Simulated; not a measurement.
## SrCl2: convergence and level of theory in optics

Aim: to see which settings the spectrum of SrCl2 depends on, and what each costs.

Program: an electronic-structure code. Level of theory: DFT, PBE, plane-wave PAW, default files, scalar-relativistic, independent-particle optical response without local fields. Results are calculated unless marked as measured.

## 1. The starting structure

It takes space group Fm-3m (No. 225, cubic). Conventional cell: a = 6.977 Å, b = 6.977 Å, c = 6.977 Å, α = 90.00°, β = 90.00°, γ = 90.00°. Sr has 8 Cl at 3.02 Å nearest. Nearest to Cl lie 4 Sr at 3.02 Å. Farther neighbours and most contacts between anions are not listed.

## 2. Spectrum

The spectrum is a sum over vertical transitions between filled and empty bands at the fixed density, so many empty bands are needed.

input.yaml

```yaml
crystal:
  lattice:
    - [0.0, 3.48835, 3.48835]
    - [3.48835, 0.0, 3.48835]
    - [3.48835, 3.48835, 0.0]
  atoms:
    - { symbol: Sr, position: [0.0, 0.0, 0.0] }
    - { symbol: Cl, position: [0.75, 0.75, 0.75] }
    - { symbol: Cl, position: [0.25, 0.25, 0.25] }
kpoints:
  mp_grid: { grid: [6, 6, 6] }
scf:
  occupations: { method: fixed }
hamiltonian:
  xc: pbe
  pseudopotentials: { kind: paw }
output:
  optics:
    e_range: [0, 20]
    de: 0.05
    sigma: 0.1
    nscf_kmesh: { grid: [6, 6, 6] }
    bands: { spectra_wanted_up_to: 20 }
```

On the command line:

```bash
$ dft run input.yaml --threads 4 --pin off --max-ram 8192MiB --backend cpu --events-out ev --progress --plain --runs-dir out
```

Numbers of over 12 decimals in the logs are rounded to 6 here.

Output:

```text
[...]
Crystal: 3 atoms, lattice volume = 84.897 Å³
Basis set: ecut = 420 eV, 1639 PW (Γ)
Bands: 16, of which v1, the nominal top of the filled ones, is band 12 counted from 1 (11 counted from 0)
[...]
Space group: Fm-3m (ITA 225), of the structure as read, at distance tolerance 4.4e-5 Å
k-points: 16 of 216
[...]
preconditioner: auto → none  [insulator: Δε(μ)=5.343 eV  Ē_g=14.081 eV  n_scr=14 (ndim 8)  ℏωp=18.9 eV  f_vac=0.093  ε∞_Penn≈2.8]
[...]
SCF 1 converged in 9 iterations: F = -5710.724833 eV  dr2 = 3.68e-12
[...]
SCF converged after 9 iterations
Free energy (F): -5710.724833 eV
[...]
Fermi energy:    3.098774 eV
[...]
(head of the table of spectra)
# eps_inf(xx yy zz) = 3.214166 3.214166 3.214166
# eps_inf_bands = all
# eps_inf_summed_bands(xx yy zz) = 3.204757 3.204757 3.204757
# eps_inf_completed(xx yy zz) = 3.214166 3.214166 3.214166
# k_sum = mesh_cells
# eps2_relative_error = 0.0019
# eps_inf_relative_error = 0.0040
# f_sum_n_eff(xx yy zz) = 20.141955 20.141955 20.141955 of n_electrons = 24.000000
# f_sum_n_eff_momentum_only(xx yy zz) = 25.734041 25.734041 25.734041
# n_bands = 51
# n_bands_set_by = photon_energy
# valid_up_to_ev = 29.246823
# evaluated_top_ev = 65.400000
# all_electron_strengths = true
# band_completion = completed
# lanczos_steps = 5
# wanted_up_to_ev = 20.000000
# change_inside_cells = 0.0001 (estimated)
```

It took 3.3 s on 4 threads of Intel Xeon Platinum 8559C (Emerald Rapids), shared host; peak memory 0.71 GiB.

Numbers from this step:

* electronic dielectric constant ε∞, mean over x, y and z (by symmetry where fewer were run): 3.214
* absorption onset, first axis (α over 10⁴ cm⁻¹, or the direct gap if that lies higher): 5.676 eV
* main peak of Im epsilon, first axis: 7.593 eV
* centre of weight of the strongest loss peak in the window: 17.18 eV
* least direct gap on the mesh: 5.508 eV
* bands summed: 51
* spectra valid up to: 29.25 eV
* program's estimate of the k-sum error in Im epsilon: 0.19 %
* electrons in the f-sum: 20.14

The Im ε, any direction has structure finer than the step of the table below, so its rows give means over 0.5 eV, whole bins alone (the curve runs from 0 to 20 eV). Peaks (eV: height): 7.60: 9.29, 9.55: 5.24, 12.55: 2.72.

The Im ε, any direction by photon energy; means over each step:

photon energy (eV), Im ε, any direction and a bar:
```
      5.0       0.00 
      5.5       0.03 
      6.0       0.50 ##
      6.5       1.61 ######
      7.0       2.93 ###########
      7.5       7.82 ##############################
      8.0       6.38 ########################
      8.5       4.71 ##################
      9.0       3.05 ############
      9.5       4.48 #################
     10.0       3.00 ############
     10.5       1.73 #######
     11.0       1.84 #######
     11.5       2.58 ##########
     12.0       2.31 #########
     12.5       2.59 ##########
     13.0       2.22 #########
     13.5       1.70 #######
     14.0       1.91 #######
     14.5       1.86 #######
     15.0       1.84 #######
     15.5       1.31 #####
     16.0       1.08 ####
     16.5       0.71 ###
     17.0       0.59 ##
     17.5       0.67 ###
     18.0       0.49 ##
     18.5       0.41 ##
     19.0       0.44 ##
     19.5       0.41 ##
```

## 3. Spin-orbit coupling

Spin-orbit coupling splits p, d and f bands, most on heavy atoms, and doubles the states to solve for.

This step: DFT, PBE, plane-wave PAW, default files, with spin-orbit coupling, independent-particle optical response without local fields.

Changes to input.yaml since step 2:

```diff
@@ -15,3 +15,6 @@
   xc: pbe
-  pseudopotentials: { kind: paw }
+  pseudopotentials: { kind: paw_fr }
+magnetization:
+  noncollinear: true
+  spin_orbit: true
 output:
```

Output:

```text
[...]
Crystal: 3 atoms, lattice volume = 84.897 Å³
Basis set: ecut = 420 eV, 1639 PW (Γ)
Bands: 32, of which v1, the nominal top of the filled ones, is band 24 counted from 1 (23 counted from 0)
[...]
k-points: 16 of 216
[...]
SCF 1 converged in 9 iterations: F = -5711.355008 eV  dr2 = 3.51e-13
[...]
SCF converged after 9 iterations
Magnetization: |M| = 0.0000 μB,  M = (+0.0000, +0.0000, +0.0000) μB
[...]
Free energy (F): -5711.355008 eV
[...]
Fermi energy:    3.099900 eV
[...]
(head of the table of spectra)
# eps_inf(xx yy zz) = 3.214354 3.214354 3.214354
# eps_inf_bands = all
# eps_inf_summed_bands(xx yy zz) = 3.204669 3.204669 3.204669
# eps_inf_completed(xx yy zz) = 3.214354 3.214354 3.214354
# k_sum = mesh_cells
# eps2_relative_error = 0.0022
# eps_inf_relative_error = 0.0040
# f_sum_n_eff(xx yy zz) = 20.117574 20.117574 20.117574 of n_electrons = 24.000000
# f_sum_n_eff_momentum_only(xx yy zz) = 25.681561 25.681561 25.681561
# n_bands = 100
# n_bands_set_by = photon_energy
# valid_up_to_ev = 28.930117
# evaluated_top_ev = 64.050000
# all_electron_strengths = true
# band_completion = completed
# lanczos_steps = 5
# wanted_up_to_ev = 20.000000
# change_inside_cells = 0.0001 (estimated)
```

Wall time 24 s (4 threads); peak memory 1.5 GiB; 90 s of CPU time.

Read-outs, printed or worked out from the files:

- absorption onset, first axis (α over 10⁴ cm⁻¹, or the direct gap if that lies higher): 5.658 eV
- main peak of Im epsilon, first axis: 7.592 eV
- centre of weight of the strongest loss peak in the window: 17.16 eV
- bands summed: 100
- spectra valid up to: 28.93 eV
- program's estimate of the k-sum error in Im epsilon: 0.22 %
- electrons in the f-sum: 20.12

The Im ε has structure finer than the step of the table below, so its rows give means over 0.5 eV, whole bins alone (the curve runs from 0 to 20 eV). Peaks (eV: height): base run 7.60: 9.29, 9.55: 5.24, 12.55: 2.72; spin-orbit coupling 7.60: 9.29, 9.55: 5.22.

The runs together. Table of Im ε by photon energy; means over each step:

| photon energy (eV) | base run | spin-orbit coupling |
| --- | --- | --- |
| 5.0 | 0 | 0 |
| 5.5 | 0.0268 | 0.0331 |
| 6.0 | 0.496 | 0.497 |
| 6.5 | 1.61 | 1.62 |
| 7.0 | 2.93 | 2.95 |
| 7.5 | 7.82 | 7.79 |
| 8.0 | 6.38 | 6.36 |
| 8.5 | 4.71 | 4.72 |
| 9.0 | 3.05 | 3.05 |
| 9.5 | 4.48 | 4.46 |
| 10.0 | 3.00 | 3.01 |
| 10.5 | 1.73 | 1.74 |
| 11.0 | 1.84 | 1.84 |
| 11.5 | 2.58 | 2.57 |
| 12.0 | 2.31 | 2.31 |
| 12.5 | 2.59 | 2.58 |
| 13.0 | 2.22 | 2.21 |
| 13.5 | 1.70 | 1.70 |
| 14.0 | 1.91 | 1.91 |
| 14.5 | 1.86 | 1.86 |
| 15.0 | 1.84 | 1.84 |
| 15.5 | 1.31 | 1.31 |
| 16.0 | 1.08 | 1.08 |
| 16.5 | 0.706 | 0.707 |
| 17.0 | 0.588 | 0.588 |
| 17.5 | 0.670 | 0.668 |
| 18.0 | 0.490 | 0.494 |
| 18.5 | 0.406 | 0.415 |
| 19.0 | 0.437 | 0.444 |
| 19.5 | 0.410 | 0.425 |

ε∞ stays at 3.21, the least direct gap stays at 5.51 eV, the onset goes from 5.68 to 5.66 eV and the main peak stays at 7.59 eV, at 7.1 times the base run's time.

## 4. Results

```yaml
electronic_dielectric_constant_eps_infinity_mean_over_x_y_and_z_by_symmetry_where_fewer_were_run_independent_particles: 3.21
absorption_onset_first_axis_alpha_over_1e4_cm_minus1_or_the_direct_gap_if_that_lies_higher: 5.68 eV
main_peak_of_im_epsilon_first_axis: 7.59 eV
centre_of_weight_of_the_strongest_loss_peak_in_the_window_first_axis: 17.2 eV
```

ε∞ changes by under 1 % in “spin-orbit coupling”. The absorption coefficient passes 10⁴ cm⁻¹ at 5.68 eV, in the ultraviolet, so the visible is passed. Excitons and phonon-assisted transitions are missing, and so are local fields; PBE gaps are as a rule too small, which pulls the onset down and ε∞ up. In the base run ε includes the program's bounded estimate of what the bands above those summed add.

[Logs are printed without paths, hosts, clocks, repeated set-up lines and the standing remarks that a program may print on its own settings, such as how far it seeks lower states.]

[Hosts, paths, dates, database ids (printed as entryN), source tags and the programs' standing remarks are cut or masked in the printed files.]
